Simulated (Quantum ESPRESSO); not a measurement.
# AlN (P6_3mc): converging a phonon run, part 2 of 9

Aim: how the phonons of AlN (P6_3mc) move with one setting, and at what cost.

Quantum ESPRESSO 7.5; DFT LDA, scalar-relativistic, plane waves, PseudoDojo norm-conserving pseudopotentials.

So far. Step 2 (A first look): A gap of 4.3 eV opens on this mesh, so the crystal is taken as an insulator; the start stands at -5.9 GPa. Step 4 (Ground state): The cell stands at 0.013 GPa, close enough for phonons. The relaxed cell has a = 3.082, c = 4.933 Å (conventional setting).

The database entry behind the starting cell differs from later determinations by our own check (inner coordinate u about 0.002 short), so it need not match the best structure at ambient conditions.

## (5) Zone-centre response

At q = 0 one unit cell holds all displacements; symmetry groups them into irreducible representations that are solved one by one. The response to a field gives ε∞ and the Born charges, which polar modes need.

ph.in reads:

```
phonons
&INPUTPH
  prefix = 'x'
  outdir = './tmp'
  fildyn = 'g.dyn'
  tr2_ph = 1.0d-18
  epsil  = .true.
/
0.000000000000 0.000000000000 0.000000000000
```

On the command line:

```bash
OMP_NUM_THREADS=1 mpirun -n 8 ph.x -nk 8 -in ph.in > ph.out
```

The program printed:

```text
[banners, grids, parts of the stress and lines that vanish by symmetry left out]
[banner, memory and clock lines left out]
Program PHONON v.7.5

     ./tmp/x.save/

     IMPORTANT: XC functional enforced from input :
     Exchange-correlation= PW
                           (   1   4   0   0   0   0   0)
     Any further DFT definition will be discarded
     Please, verify this is what you really want

     G-vector sticks info

     Reading collected, re-writing distributed wavefunctions in ./tmp/

     Number and degeneracy of irreps per q-point
       N         xq(1)         xq(2)         xq(3)   N irreps
       1   0.000000000   0.000000000   0.000000000       8
        1   1   1   1   2   2   2   2

     Calculation of q =    0.0000000   0.0000000   0.0000000

     phonons

     bravais-lattice index     =            4
     lattice parameter (alat)  =       5.8242  a.u.
     unit-cell volume          =     273.8669 (a.u.)^3
     number of atoms/cell      =            4
     number of atomic types    =            2
     kinetic-energy cut-off    =      84.0000  Ry
     charge density cut-off    =     336.0000  Ry
     convergence threshold     =      1.0E-18
     beta                      =       0.7000
     number of iterations used =            4
     Exchange-correlation= PW
                           (   1   4   0   0   0   0   0)

     celldm(1)=    5.82419  celldm(2)=    0.00000  celldm(3)=    1.60067
     celldm(4)=    0.00000  celldm(5)=    0.00000  celldm(6)=    0.00000

     crystal axes: (cart. coord. in units of alat)
               a(1) = (  1.0000  0.0000  0.0000 )
               a(2) = ( -0.5000  0.8660  0.0000 )
               a(3) = (  0.0000  0.0000  1.6007 )

     reciprocal axes: (cart. coord. in units 2 pi/alat)
               b(1) = (  1.0000  0.5774 -0.0000 )
               b(2) = (  0.0000  1.1547  0.0000 )
               b(3) = (  0.0000 -0.0000  0.6247 )

     Atoms inside the unit cell:

     Cartesian axes

     site n.  atom      mass           positions (alat units)
        1  Al     26.9815   tau(    1) = (   -0.00000    0.57735   -0.00156  )
        2  Al     26.9815   tau(    2) = (    0.50000    0.28868    0.79877  )
        3  N      14.0070   tau(    3) = (   -0.00000    0.57735    0.60982  )
        4  N      14.0070   tau(    4) = (    0.50000    0.28868    1.41015  )

     Computing dynamical matrix for
                    q = (   0.0000000   0.0000000   0.0000000 )

     13 Sym.Ops. (with q -> -q+G )

     G cutoff =  288.7026  (  28315 G-vectors)     FFT grid: ( 36, 36, 60)
     number of k points=    48
                       cart. coord. in units 2pi/alat
        k(    1) = (   0.0000000   0.0000000   0.0000000), wk =   0.0041152
        k(    2) = (   0.0000000   0.0000000   0.1041230), wk =   0.0082305
        k(    3) = (   0.0000000   0.0000000   0.2082460), wk =   0.0082305
        [... further k-points left out ...]

     PseudoPot. # 1 for Al read from file:
     ./pseudo/Al.upf
     Pseudo is Norm-conserving + core correction, Zval =  3.0
     Using radial grid of 1854 points,  6 beta functions with:
                l(1) =   0
                l(2) =   0
                l(3) =   1
                l(4) =   1
                l(5) =   2
                l(6) =   2

     PseudoPot. # 2 for N  read from file:
     ./pseudo/N.upf
     Pseudo is Norm-conserving + core correction, Zval =  5.0
     Using radial grid of 1058 points,  4 beta functions with:
                l(1) =   0
                l(2) =   0
                l(3) =   1
                l(4) =   1

     Mode symmetry, C_6v (6mm)  point group:

     Electric field:
     Dielectric constant
     Born effective charges as d Force / d E

     Atomic displacements:
     There are    8 irreducible representations

     Representation     1      1 modes -  To be done

     Representation     2      1 modes -  To be done

     Representation     3      1 modes -  To be done

     Representation     4      1 modes -  To be done

     Representation     5      2 modes -  To be done

     Representation     6      2 modes -  To be done

     Representation     7      2 modes -  To be done

     Representation     8      2 modes -  To be done

     Alpha used in Ewald sum =   2.8000

     Electric Fields Calculation

      iter #   1   av.it.:   7.4
      thresh= 1.000E-02 alpha_mix =  0.700 |ddv_scf|^2 =  4.200E-08

      iter #   2   av.it.:  12.9
      thresh= 2.049E-05 alpha_mix =  0.700 |ddv_scf|^2 =  5.267E-10

      iter #   3   av.it.:  13.4
      thresh= 2.295E-06 alpha_mix =  0.700 |ddv_scf|^2 =  1.745E-10

      iter #   4   av.it.:  12.3
      thresh= 1.321E-06 alpha_mix =  0.700 |ddv_scf|^2 =  1.966E-11

      iter #   5   av.it.:  12.7
      thresh= 4.434E-07 alpha_mix =  0.700 |ddv_scf|^2 =  9.457E-14

      iter #   6   av.it.:  12.4
      thresh= 3.075E-08 alpha_mix =  0.700 |ddv_scf|^2 =  4.397E-16

      iter #   7   av.it.:  12.8
      thresh= 2.097E-09 alpha_mix =  0.700 |ddv_scf|^2 =  1.000E-17

      iter #   8   av.it.:  12.9
      thresh= 3.163E-10 alpha_mix =  0.700 |ddv_scf|^2 =  3.482E-20

     End of electric fields calculation

          Dielectric constant in cartesian axis

          (       4.347561386       0.000000000       0.000000000 )
          (       0.000000000       4.347561386       0.000000000 )
          (       0.000000000       0.000000000       4.564257059 )

          Effective charges (d Force / dE) in cartesian axis without acoustic sum rule applied (asr)

           atom    1  Al    Mean Z*:        2.56241
      Ex  (        2.50837        0.00000        0.00000 )
      Ey  (        0.00000        2.50837        0.00000 )
      Ez  (        0.00000        0.00000        2.67049 )
           atom    2  Al    Mean Z*:        2.56241
      Ex  (        2.50837        0.00000       -0.00000 )
      Ey  (        0.00000        2.50837       -0.00000 )
      Ez  (        0.00000        0.00000        2.67049 )
           atom    3  N     Mean Z*:       -2.56242
      Ex  (       -2.50854        0.00000        0.00000 )
      Ey  (        0.00000       -2.50854       -0.00000 )
      Ez  (        0.00000       -0.00000       -2.67017 )
           atom    4  N     Mean Z*:       -2.56242
      Ex  (       -2.50854        0.00000       -0.00000 )
      Ey  (        0.00000       -2.50854       -0.00000 )
      Ez  (        0.00000       -0.00000       -2.67017 )

          Effective charges Sum: Mean:       -0.00001
             -0.00034        0.00000        0.00000
              0.00000       -0.00034       -0.00000
             -0.00000       -0.00000        0.00063

          Effective charges (d Force / dE) in cartesian axis with asr applied:
           atom    1  Al    Mean Z*:        2.56241
      E*x (        2.50845       -0.00000        0.00000 )
      E*y (       -0.00000        2.50845        0.00000 )
      E*z (       -0.00000        0.00000        2.67033 )
           atom    2  Al    Mean Z*:        2.56241
      E*x (        2.50845       -0.00000       -0.00000 )
      E*y (       -0.00000        2.50845        0.00000 )
      E*z (       -0.00000        0.00000        2.67033 )
           atom    3  N     Mean Z*:       -2.56241
      E*x (       -2.50845        0.00000        0.00000 )
      E*y (        0.00000       -2.50845        0.00000 )
      E*z (       -0.00000       -0.00000       -2.67033 )
           atom    4  N     Mean Z*:       -2.56241
      E*x (       -2.50845        0.00000       -0.00000 )
      E*y (        0.00000       -2.50845       -0.00000 )
      E*z (        0.00000       -0.00000       -2.67033 )

     Representation #   1 mode #   1

     Self-consistent Calculation

      iter #   1   av.it.:   7.2
      thresh= 1.000E-02 alpha_mix =  0.700 |ddv_scf|^2 =  1.475E-06

      iter #   2   av.it.:  11.5
      thresh= 1.214E-04 alpha_mix =  0.700 |ddv_scf|^2 =  1.288E-08

      iter #   3   av.it.:  11.8
      thresh= 1.135E-05 alpha_mix =  0.700 |ddv_scf|^2 =  2.693E-10

      iter #   4   av.it.:  12.1
      thresh= 1.641E-06 alpha_mix =  0.700 |ddv_scf|^2 =  6.823E-11

      iter #   5   av.it.:  11.5
      thresh= 8.260E-07 alpha_mix =  0.700 |ddv_scf|^2 =  8.196E-13

      iter #   6   av.it.:  11.7
      thresh= 9.053E-08 alpha_mix =  0.700 |ddv_scf|^2 =  1.820E-15

[...]
End of self-consistent calculation

     Convergence has been achieved

     Representation #   2 mode #   2

     Self-consistent Calculation

[...]
End of self-consistent calculation

     Convergence has been achieved

     Representation #   3 mode #   3

     Self-consistent Calculation

[...]
End of self-consistent calculation

     Convergence has been achieved

     Representation #   4 mode #   4

     Self-consistent Calculation

[...]
End of self-consistent calculation

     Convergence has been achieved

     Representation #   5 modes #   5   6

     Self-consistent Calculation

[...]
End of self-consistent calculation

     Convergence has been achieved

     Representation #   6 modes #   7   8

     Self-consistent Calculation

[...]
End of self-consistent calculation

     Convergence has been achieved

     Representation #   7 modes #   9  10

     Self-consistent Calculation

[...]
End of self-consistent calculation

     Convergence has been achieved

     Representation #   8 modes #  11  12

     Self-consistent Calculation

      iter #   1   av.it.:   7.4
      thresh= 1.000E-02 alpha_mix =  0.700 |ddv_scf|^2 =  4.803E-07

      iter #   2   av.it.:  12.6
      thresh= 6.930E-05 alpha_mix =  0.700 |ddv_scf|^2 =  6.870E-09

      iter #   3   av.it.:  12.7
      thresh= 8.289E-06 alpha_mix =  0.700 |ddv_scf|^2 =  5.474E-11

      iter #   4   av.it.:  12.6
      thresh= 7.399E-07 alpha_mix =  0.700 |ddv_scf|^2 =  4.833E-13

      iter #   5   av.it.:  12.4
      thresh= 6.952E-08 alpha_mix =  0.700 |ddv_scf|^2 =  2.728E-15

      iter #   6   av.it.:  12.5
      thresh= 5.223E-09 alpha_mix =  0.700 |ddv_scf|^2 =  1.411E-17

      iter #   7   av.it.:  12.5
      thresh= 3.756E-10 alpha_mix =  0.700 |ddv_scf|^2 =  4.050E-19

     End of self-consistent calculation

     Convergence has been achieved

     Number of q in the star =    1
     List of q in the star:
          1   0.000000000   0.000000000   0.000000000

          Dielectric constant in cartesian axis

          (       4.347561386       0.000000000       0.000000000 )
          (       0.000000000       4.347561386       0.000000000 )
          (       0.000000000       0.000000000       4.564257059 )

          Effective charges (d Force / dE) in cartesian axis without acoustic sum rule applied (asr)

           atom    1  Al    Mean Z*:        2.56241
      Ex  (        2.50837        0.00000        0.00000 )
      Ey  (        0.00000        2.50837        0.00000 )
      Ez  (        0.00000        0.00000        2.67049 )
           atom    2  Al    Mean Z*:        2.56241
      Ex  (        2.50837        0.00000       -0.00000 )
      Ey  (        0.00000        2.50837       -0.00000 )
      Ez  (        0.00000        0.00000        2.67049 )
           atom    3  N     Mean Z*:       -2.56242
      Ex  (       -2.50854        0.00000        0.00000 )
      Ey  (        0.00000       -2.50854       -0.00000 )
      Ez  (        0.00000       -0.00000       -2.67017 )
           atom    4  N     Mean Z*:       -2.56242
      Ex  (       -2.50854        0.00000       -0.00000 )
      Ey  (        0.00000       -2.50854       -0.00000 )
      Ez  (        0.00000       -0.00000       -2.67017 )

          Effective charges Sum: Mean:       -0.00001
             -0.00034        0.00000        0.00000
              0.00000       -0.00034       -0.00000
             -0.00000       -0.00000        0.00063

          Effective charges (d Force / dE) in cartesian axis with asr applied:
           atom    1  Al    Mean Z*:        2.56241
      E*x (        2.50845       -0.00000        0.00000 )
      E*y (       -0.00000        2.50845        0.00000 )
      E*z (       -0.00000        0.00000        2.67033 )
           atom    2  Al    Mean Z*:        2.56241
      E*x (        2.50845       -0.00000       -0.00000 )
      E*y (       -0.00000        2.50845        0.00000 )
      E*z (       -0.00000        0.00000        2.67033 )
           atom    3  N     Mean Z*:       -2.56241
      E*x (       -2.50845        0.00000        0.00000 )
      E*y (        0.00000       -2.50845        0.00000 )
      E*z (       -0.00000       -0.00000       -2.67033 )
           atom    4  N     Mean Z*:       -2.56241
      E*x (       -2.50845        0.00000       -0.00000 )
      E*y (        0.00000       -2.50845       -0.00000 )
      E*z (        0.00000       -0.00000       -2.67033 )

     Diagonalizing the dynamical matrix

     q = (    0.000000000   0.000000000   0.000000000 )

 **************************************************************************
     freq (    1) =      -0.033312 [THz] =      -1.111155 [cm-1]
     freq (    2) =      -0.032252 [THz] =      -1.075801 [cm-1]
     freq (    3) =      -0.032252 [THz] =      -1.075801 [cm-1]
     freq (    4) =       7.241375 [THz] =     241.546254 [cm-1]
     freq (    5) =       7.241375 [THz] =     241.546254 [cm-1]
     freq (    6) =      16.634250 [THz] =     554.858866 [cm-1]
     freq (    7) =      18.747813 [THz] =     625.359744 [cm-1]
     freq (    8) =      20.169796 [THz] =     672.791973 [cm-1]
     freq (    9) =      20.169796 [THz] =     672.791973 [cm-1]
     freq (   10) =      20.491857 [THz] =     683.534785 [cm-1]
     freq (   11) =      20.491857 [THz] =     683.534785 [cm-1]
     freq (   12) =      22.061518 [THz] =     735.893042 [cm-1]
 **************************************************************************

     Mode symmetry, C_6v (6mm)  point group:

     freq (   1-   1) =         -1.1  [cm-1]   --> A_1             I+R
     freq (   2-   3) =         -1.1  [cm-1]   --> E_1             I+R
     freq (   4-   5) =        241.5  [cm-1]   --> E_2             R
     freq (   6-   6) =        554.9  [cm-1]   --> B_1
     freq (   7-   7) =        625.4  [cm-1]   --> A_1             I+R
     freq (   8-   9) =        672.8  [cm-1]   --> E_2             R
     freq (  10-  11) =        683.5  [cm-1]   --> E_1             I+R
     freq (  12-  12) =        735.9  [cm-1]   --> B_1
```

Elapsed: 2.3 min, on 8 MPI ranks of Arm Neoverse V1, shared host.

Read from the output:

* miss of the charge sum rule: 6.40e-4 e
* largest acoustic frequency at the zone centre before the sum rule: -1.11 cm⁻¹
* highest optical zone-centre mode (no LO-TO term): 735.9 cm⁻¹
* lowest optical zone-centre mode: 241.6 cm⁻¹
* mean high-frequency dielectric constant: 4.420
* largest Born charge in size (third of the trace): 2.562 e

Born charge (rows field, columns displacement), before the sum rule (e), principal values of the symmetric part by kind of site:

```tsv
atom	atoms with these values	low	middle	high	mean
Al1	2	2.51	2.51	2.67	2.56
N3	2	-2.67	-2.51	-2.51	-2.56
```

In full for N3:

```
-2.51  0.00  0.00
 0.00 -2.51  0.00
 0.00  0.00 -2.67
```

High-frequency dielectric tensor:

```
4.35 0.00 0.00
0.00 4.35 0.00
0.00 0.00 4.56
```

The acoustic modes at Γ come out as far as 1.1 cm⁻¹ from zero, where they should vanish, a small numerical error; the Born charges miss their sum rule by 6.4e-4 e, which is good.

## (6) Zone-centre analysis

A rigid shift of the crystal must cost nothing, but grids and finite bases break this; the acoustic sum rule is imposed before the matrix is diagonalised again. With Born charges the intensities follow, and the static dielectric tensor.

dynmat.in reads:

```
&INPUT
  fildyn = 'g.dyn'
  asr    = 'crystal'
  fileig = 'dynmat.eig'
  lperm  = .true.
/
```

On the command line:

```bash
dynmat.x -in dynmat.in > dynmat.out
```

The program printed:

```text
[banner, memory and clock lines left out]
Program DYNMAT v.7.5

     Reading Dynamical Matrix from file g.dyn
     ...Force constants read
     ...epsilon and Z* read
     Acoustic Sum Rule: || Z*(ASR) - Z*(orig)|| =    3.968585E-04
     Acoustic Sum Rule: ||dyn(ASR) - dyn(orig)||=    5.515635E-06
     A direction for q was not specified:TO-LO splitting will be absent

     Polarizability (A^3 units)
     multiply by 0.467305 for Clausius-Mossotti correction
        10.810895    0.000000    0.000000
         0.000000   10.810895    0.000000
         0.000000    0.000000   11.510710

     IR activities are in (D/A)^2/amu units

# mode   [cm-1]    [THz]      IR
    1     -0.00   -0.0000    0.0000
    2     -0.00   -0.0000    0.0000
    3     -0.00   -0.0000    0.0000
    4    241.55    7.2414    0.0000
    5    241.55    7.2414    0.0000
    6    554.86   16.6343    0.0000
    7    625.36   18.7478   35.6846
    8    672.79   20.1698    0.0000
    9    672.79   20.1698    0.0000
   10    683.54   20.4919   31.4892
   11    683.54   20.4919   31.4892
   12    735.89   22.0615    0.0000

Electronic dielectric permittivity tensor (relative, adimensional)
         4.347561    0.000000    0.000000
         0.000000    4.347561    0.000000
         0.000000    0.000000    4.564257

 ... with zone-center polar mode contributions
         7.889569   -0.000000   -0.000000
        -0.000000    7.889569   -0.000000
        -0.000000   -0.000000    9.359709

[end of the log left out, with the tail of the file of modes that dynmat.x writes under the same name]
```

The job ended after 0.46 s (1 thread).

Read from the output:

```yaml
mean_static_dielectric_constant: 8.380
```

Unit eigenvectors of the mass-weighted matrix after the sum rule; no LO-TO term. The modes at Γ (shares of kinetic energy by element, %):

```tsv
mode	frequency (cm⁻¹)	symmetry	Al %	N %
1	0.0	acoustic	66	34
2	0.0	acoustic	66	34
3	0.0	acoustic	66	34
4	241.6	E2	71	29
5	241.6	E2	71	29
6	554.9	B1	100	0
7	625.4	A1	34	66
8	672.8	E2	29	71
9	672.8	E2	29	71
10	683.5	E1	34	66
11	683.5	E1	34	66
12	735.9	B1	0	100
```

Displacements in mode 5 (241.6 cm⁻¹), the largest set to 1:
```
Al1 -0.87  1.00  0.00
Al2  0.87 -1.00  0.00
N3   0.78 -0.89  0.00
N4  -0.78  0.89  0.00
```

Displacements in mode 12 (735.9 cm⁻¹), the largest set to 1:
```
Al1  0.00  0.00  0.00
Al2  0.00  0.00  0.00
N3   0.00  0.00  1.00
N4   0.00  0.00 -1.00
```

Degenerate modes summed, no LO-TO term. Lines of the infrared spectrum (strongest = 100):

```tsv
position (cm⁻¹)	lines merged	label	IR intensity, relative
242	2	E2	0.0
555	1	B1	0.0
625	1	A1	57
673	2	E2	0.0
684	2	E1	100
736	1	B1	0.0
```

Static dielectric tensor (ions relaxed, fixed cell):

```
7.89 0.00 0.00
0.00 7.89 0.00
0.00 0.00 9.36
```

The rule moves no optical mode by more than 0.1 cm⁻¹.

## (7) Modes along a direction of q (1 0 0)

A longitudinal polar mode sets up a macroscopic field that stiffens it; the term hangs on the direction from which q goes to zero.

dynmat.in reads:

```
&INPUT
  fildyn = 'g.dyn'
  asr    = 'crystal'
  fileig = 'dynmat.eig'
  q(1)   = 1.0
  q(2)   = 0.0
  q(3)   = 0.0
/
```

On the command line:

```bash
dynmat.x -in dynmat.in > dynmat.out
```

The program printed:

```text
[banner, memory and clock lines left out]
Program DYNMAT v.7.5

     Reading Dynamical Matrix from file g.dyn
     ...Force constants read
     ...epsilon and Z* read
     Acoustic Sum Rule: || Z*(ASR) - Z*(orig)|| =    3.968585E-04
     Acoustic Sum Rule: ||dyn(ASR) - dyn(orig)||=    5.515635E-06

     Polarizability (A^3 units)
     multiply by 0.467305 for Clausius-Mossotti correction
        10.810895    0.000000    0.000000
         0.000000   10.810895    0.000000
         0.000000    0.000000   11.510710

     IR activities are in (D/A)^2/amu units

# mode   [cm-1]    [THz]      IR
    1     -0.00   -0.0000    0.0000
    2      0.00    0.0000    0.0000
    3      0.00    0.0000    0.0000
    4    241.55    7.2414    0.0000
    5    241.55    7.2414    0.0000
    6    554.86   16.6343    0.0000
    7    625.36   18.7478   35.6846
    8    672.79   20.1698    0.0000
    9    672.79   20.1698    0.0000
   10    683.54   20.4919   31.4892
   11    735.89   22.0615    0.0000
   12    920.80   27.6049   31.4892

[end of the log left out, with the tail of the file of modes that dynmat.x writes under the same name]
```

Elapsed: 0.46 s, on 1 thread.

Read from the output:

* highest mode moved by the LO-TO term: 920.8 cm⁻¹

Zone-centre frequencies as printed; negative means imaginary. Modes:

```tsv
mode	frequency (cm⁻¹)
1	0
2	0
3	0
4	241.6
5	241.6
6	554.9
7	625.4
8	672.8
9	672.8
10	683.5
11	735.9
12	920.8
```

The field moves one mode, from 684 to 921 cm⁻¹; the others stay.

(Part 2 of 9 ends here.)

[Host names and launcher messages were left out of these logs when they were recorded.]

[Logs are printed without paths, hosts, clocks, repeated set-up lines and the standing remarks that a program may print on its own settings, such as how far it seeks lower states.]

[Hosts, paths, dates, database ids (printed as entryN), source tags and the programs' standing remarks are cut or masked in the printed files.]
